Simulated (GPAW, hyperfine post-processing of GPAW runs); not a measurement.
# Reading the 39K spectrum of KFeF4

Calculated values: DFT, revPBE+U, plane-wave PAW, GPAW setups, collinear spin, scalar-relativistic (GPAW), contact and point-dipole shifts scaled to 320 K with Θ = 0 K (a pure Curie law); spin-only moments, above the ordering temperature.

```
Fe K F
1.0
     1.97431   -6.01079    0.00000
     1.97431    6.01079    0.00000
     0.00000    0.00000    7.65147
Fe K F
2 2 8
Direct
  0.00000 0.00000 0.00000
  0.00000 0.00000 0.50000
  0.72946 0.27054 0.75000
  0.27054 0.72946 0.25000
  0.95647 0.04353 0.75000
  0.04353 0.95647 0.25000
  0.50000 0.50000 0.00000
  0.50000 0.50000 0.50000
  0.84431 0.15569 0.44600
  0.15569 0.84431 0.55400
  0.15569 0.84431 0.94600
  0.84431 0.15569 0.05400
```

39K MAS at 9.4 T (18.7 MHz), 20 kHz, 320 K; contact and dipolar shift alone, no orbital or quadrupolar part; lines under 1.5 % of the strongest are left out. Lines of the NMR spectrum (strongest = 100):

| position (ppm) | intensity |
| --- | --- |
| 548.8 | 18 |
| 1618.3 | 100 |
| 2687.8 | 12 |
| 3757.4 | 4.0 |

**Question.** Which lines are isotropic ones rather than spinning sidebands, and which K atoms give them?

Sidebands are spaced by 1070 ppm (the spinning rate over the resonance of 18.7 MHz). An isotropic line need not be the tallest: it is the area-weighted centre of its own family of sidebands, and the one that stays put when the rate is changed. Isotropic shifts: 1618 ppm for atom 3 and the 1 atom equivalent to it (6 Fe through links of 90° (4), 105 to 108° (4) and 117° (4)), reduced anisotropy 1523 ppm.

The run (GPAW, SCF, revPBE+U, spin-polarised, KFeF4, 12 atoms, k-mesh 5×5×3, cutoff 500 eV) took 2.4 min on 4 MPI ranks of Arm Neoverse V2, shared host.

[Logs are printed without paths, hosts, clocks, repeated set-up lines and the standing remarks that a program may print on its own settings, such as how far it seeks lower states.]

[Hosts, paths, dates, database ids (printed as entryN), source tags and the programs' standing remarks are cut or masked in the printed files.]
